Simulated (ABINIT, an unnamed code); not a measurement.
# A GW chain in ABINIT: LiF (Griceite), part 3 of 3

How does a plane-wave GW calculation on LiF (Griceite) run from the first input to the gap?

ABINIT 10.8.3.22 (patched build); LDA and many-body steps on it, plane waves. Known limits of the many-body steps: not at the basis limit.

So far. Step 4 (Empty states on the mesh, 6×6×6 mesh, 23 bands): On this mesh the gap is 8.864 eV. Step 5 (Screening, 6×6×6 mesh, 19 bands, screening to 119.7 eV): Local fields lower ε∞ by 4 %.

### 6. Self-energy, 6×6×6 mesh, 19 bands, screening to 119.7 eV

The self-energy is evaluated for the states that the input lists, and the levels follow from it, in one-shot runs by the linearised quasiparticle equation.

This step: G0W0 on LDA, plane waves, norm-conserving pseudopotentials.

Contents of run.abi:

```
acell 3*1.0 Angstrom
rprim 
  -0.000000000000 2.014000000000 2.014000000000
  2.014000000000 -0.000000000000 2.014000000000
  2.014000000000 2.014000000000 -0.000000000000
ntypat 2
znucl 3 9
natom 2
typat 1 2
xred 
  0.000000000000 0.000000000000 0.000000000000
  0.500000000000 0.500000000000 0.500000000000
pp_dirpath "pseudos"
pseudos "Li.upf, F.upf"
ecut 36
ngkpt 6 6 6
nshiftk 1
shiftk 0 0 0
kptopt 1
chksymbreak 0
istwfk *1
occopt 1
irdwfk 1
optdriver 4
nband 19
gwcalctyp 0
ecutsigx 36
symsigma 1
nkptgw 1
kptgw 
  0.0000000000 0.0000000000 0.0000000000
bdgw 
  3 9
ecuteps 4.4
irdscr 1
ppmodel 1
indata_prefix "in"
outdata_prefix "out"
tmpdata_prefix "tmp"
```

Launch:

```bash
$ abinit run.abi > log
```

Numbers of over 12 decimals in the logs are rounded to 6 here.

The program printed:

```text
.Version 10.8.3.22 of ABINIT. v10.8.2 released Aug 2026.

 Symmetries : space group Fm -3 m (#225); Bravais cF (face-center cubic)
[... echo of the input left out ...]
== DATASET  1 ==================================================================
-   mpi_nproc: 1, omp_nthreads: -1 (-1 if OMP is not activated)

--- !DatasetInfo
iteration_state: {dtset: 1, }
dimensions: {natom: 2, nkpt: 16, mband: 19, nsppol: 1, nspinor: 1, nspden: 1, mpw: 1158, }
cutoff_energies: {ecut:  36.0, pawecutdg:  -1.0, }
electrons: {nelect:   1.00000000E+01, charge:   0.00000000E+00, occopt:   1.00000000E+00, tsmear:   1.00000000E-02, }

 SIGMA: Calculation of the GW corrections

 Based on a program developped by R.W. Godby, V. Olevano, G. Onida, and L. Reining.
 Incorporated in ABINIT by V. Olevano, G.-M. Rignanese, and M. Torrent.
.Using double precision arithmetic ; gwpc =  8

[... cell and pseudopotentials left out ...]
--------------------------------------------------------------------------------

 ==== K-mesh for the wavefunctions ====
 Number of points in the irreducible wedge :    16
[... list of points left out ...]
 Together with 48 symmetry operations and time-reversal symmetry
 yields   216 points in the full Brillouin Zone.

 ==== Q-mesh for screening function ====
 Number of points in the irreducible wedge :    16
[... list of points left out ...]
 Together with 48 symmetry operations and time-reversal symmetry
 yields   216 points in the full Brillouin Zone.

 vcoul_init : cutoff-mode = AUXILIARY_FUNCTION
 q-points for optical limit:   1
     1)      0.000010    0.000020    0.000030
 setmesh: FFT mesh size selected  =    30x   30x   30
          total number of points  =        27000

 Number of electrons calculated from density =   10.0000; Expected =   10.0000
 average of density, n =  0.090697
 r_s =    1.3807
 omega_plasma =   29.0505 [eV]

 === KS Band Gaps ===
  >>>> For spin  1
   Minimum direct gap =   8.8641 [eV], located at k-point      :   0.0000  0.0000  0.0000
   Fundamental gap    =   8.8641 [eV], Top of valence bands at :   0.0000  0.0000  0.0000
                                       Bottom of conduction at :   0.0000  0.0000  0.0000
 SIGMA fundamental parameters:
 PLASMON POLE MODEL  1
 number of plane-waves for SigmaX                 1139
 number of plane-waves for SigmaC and W             59
 number of plane-waves for wavefunctions          1139
 number of bands                                    19
 number of independent spin polarizations            1
 number of spinorial components                      1
 number of k-points in IBZ                          16
 number of q-points in IBZ                          16
 number of symmetry operations                      48
 number of k-points in BZ                          216
 number of q-points in BZ                          216
 number of frequencies for dSigma/dE                 9
 frequency step for dSigma/dE [eV]                0.25
 number of omega for Sigma on real axis              0
 max omega for Sigma on real axis  [eV]           0.00
 zcut for avoiding poles [eV]                     0.10

 EPSILON^-1 parameters (SCR file):
 dimension of the eps^-1 matrix on file             59
 dimension of the eps^-1 matrix used                59
 number of plane-waves for wavefunctions          1139
 number of bands                                    19
 number of q-points in IBZ                          16
 number of frequencies                               2
 number of real frequencies                          1
 number of imag frequencies                          1

 matrix elements of self-energy operator (all in [eV])

 Perturbative Calculation

--- !SelfEnergy_ee
iteration_state: {dtset: 1, }
kpoint     : [   0.000,    0.000,    0.000, ]
spin       : 1
KS_gap     :    8.864
QP_gap     :   13.581
Delta_QP_KS:    4.717
data: !SigmaeeData |
     Band     E0 <VxcDFT>   SigX SigC(E0)      Z dSigC/dE  Sig(E)    E-E0       E
        3  -1.366 -22.703 -30.606   5.018   0.826  -0.211 -25.086  -2.383  -3.748
        4  -1.366 -22.703 -30.606   5.018   0.826  -0.211 -25.086  -2.383  -3.748
        5  -1.366 -22.703 -30.606   5.018   0.826  -0.211 -25.086  -2.383  -3.748
        6   7.499 -12.219  -6.791  -2.806   0.890  -0.123  -9.884   2.334   9.833
        7  22.133 -10.804  -3.125  -3.569   0.873  -0.146  -7.218   3.586  25.720
        8  22.133 -10.804  -3.125  -3.569   0.873  -0.146  -7.218   3.586  25.720
        9  22.133 -10.804  -3.125  -3.569   0.873  -0.146  -7.218   3.586  25.720

== END DATASET(S) ==============================================================
================================================================================

 -outvars: echo values of variables after computation  --------
           etotal      0.0000000000E+00
            nband          19
             nkpt          16
          spgroup         225
 [... the other variables as echoed above ...]

 Calculation completed.
```

This step gave:

| Quantity | Value |
| --- | --- |
| G0W0 gap on the points computed | 13.58 eV |
| starting gap on the mesh | 8.864 eV |
| k of the valence top | 0, 0, 0 |
| k of the conduction bottom | 0, 0, 0 |
| Z at the valence top | 0.826 |
| Z at the conduction bottom | 0.89 |
| least direct G0W0 gap on the computed points | 13.58 eV |

The gap on the mesh goes from 8.86 eV to 13.58 eV, a correction of +4.72 eV.

Limits: finite bands, cutoff and mesh. v1 is the top filled band, c1 the lowest empty one. Levels before and after the correction, in eV, zero at the valence-band top of each column:

|  | conduction bottom | valence top |
| --- | --- | --- |
| Kohn-Sham | 8.86 | 0.00 |
| G0W0 | 13.58 | 0.00 |

|  | level | energy (eV) |
| --- | --- | --- |
| Kohn-Sham | Γ v3-v1 | 0.000 |
| Kohn-Sham | Γ c1 | 8.864 |
| Kohn-Sham | Γ c2-c4 | 23.499 |
| G0W0 | Γ v3-v1 | 0.000 |
| G0W0 | Γ c1 | 13.581 |
| G0W0 | Γ c2-c4 | 29.468 |

### 8. What came out

- LDA gap: 8.86 eV, indirect (only 1 meV under the direct gap)
- G0W0 gap on the mesh: 13.58 eV
- GW settings: 6×6×6 mesh, 19 bands, screening to 119.7 eV, Godby-Needs plasmon pole
- known limits: not at the basis limit

G0W0 moves the gap on the mesh from 8.86 eV to 13.58 eV (+4.72 eV), with Z of 0.83 and 0.89 at the edges. Local fields lower the RPA ε∞ on this mesh from 2.10 to 2.01. Only 1 of the mesh's irreducible points was corrected, so a valley elsewhere could overtake. Bands and cutoff are finite, so the gap is not at the basis limit. The miss can reach some tenths of an eV and take either sign; the mesh is an error of its own. In the G0W0 run levels were corrected at 1 k point alone, so a gap called «on the mesh» is the least over those, and an edge elsewhere would be missed.

[Paths, hosts, dates, memory and timing lines, banners, echoed tables and standing remarks are left out of the program output.]

[Logs are printed without paths, hosts, clocks, repeated set-up lines and the standing remarks that a program may print on its own settings, such as how far it seeks lower states.]

[Runs of the session that timed out or met a known fault of the program may be left out.]

[Hosts, paths, dates, database ids (printed as entryN), source tags and the programs' standing remarks are cut or masked in the printed files.]

[G0W0 gaps are taken among the corrected bands and points alone; a level outside them can change the order at an edge.]

[Where the unnamed code stands beside ABINIT at settings called matched, ABINIT's density can come from a denser mesh and the files from another edition; pairs whose starting gaps differed by over 0.03 eV were left out, so agreement reads better than it is.]
